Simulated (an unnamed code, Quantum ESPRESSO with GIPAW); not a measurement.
# C_Q, η_Q and the second-order shift of 11B in B2O3

A plane-wave PAW calculation (PBEsol, the unnamed code) gives this electric field gradient, in 10²¹ V/m² and Cartesian axes, at one B site of B2O3 (atom 7; BO4; site symmetry 1):

```
     -0.8883        0.3419       -0.2233
      0.3419        0.5219        0.0343
     -0.2233        0.0343        0.3665
```

11B has spin 3/2, Q = 0.04059 barn and |γ|/2π = 13.6630 MHz/T. The cell is the Cmc2_1 form of a database entry, atoms relaxed, static and at 0 K. 

**Task.** Find C_Q, η_Q and ν_Q, and the shift and width of the central transition under fast MAS at 11.7 T and 14.1 T.

1. The tensor is symmetric and traceless. Its eigenvalues, ordered by size, are V_xx = 0.4022, V_yy = 0.6018 and V_zz = -1.0039.

2. η_Q = (V_xx − V_yy)/V_zz = 0.199.

3. C_Q = eQV_zz/h. One unit of 10²¹ V/m² with one barn gives 24.18 MHz, so C_Q = 24.18 × 0.04059 × −1.0039 = -0.985 MHz. A spectrum shows its size, not its sign.

4. ν_Q = 3C_Q/[2I(2I−1)] = 0.493 MHz in size, and P_Q = |C_Q|√(1 + η²/3) = 0.992 MHz.

5. The resonances lie at ν0 = 159.86 and 192.65 MHz, so ν_Q/ν0 is 0.003 at most and second order holds. The centre of gravity moves by δ_Q = −(3/40)(P_Q/ν0)² F × 10⁶ ppm, with F = [I(I+1) − 3/4]/[I²(2I−1)²] = 0.3333: -0.962 ppm at 11.7 T and -0.663 ppm at 14.1 T.

6. Summing the second-order term over orientations gives a full width of 2.17 ppm (0.35 kHz) and 1.50 ppm (0.29 kHz). In ppm both fall as 1/B²: (11.7/14.1)² = 0.689. The spinning rate must pass the static width for this shape to show cleanly.

Measured cost: 1.7 s on 4 threads of Arm Neoverse V1, shared host (unnamed code, SCF and fields at the nuclei, PBEsol, B2O3, 10 atoms, k-mesh 4×4×4, cutoff 420 eV).

[Banner, clock, file and message-heading lines were taken out of the pw.x and gipaw.x logs.]

[Logs are printed without paths, hosts, clocks, repeated set-up lines and the standing remarks that a program may print on its own settings, such as how far it seeks lower states.]

[Hosts, paths, dates, database ids (printed as entryN), source tags and the programs' standing remarks are cut or masked in the printed files.]

[This study's Quantum ESPRESSO runs used a patched development version (8.0dev).]
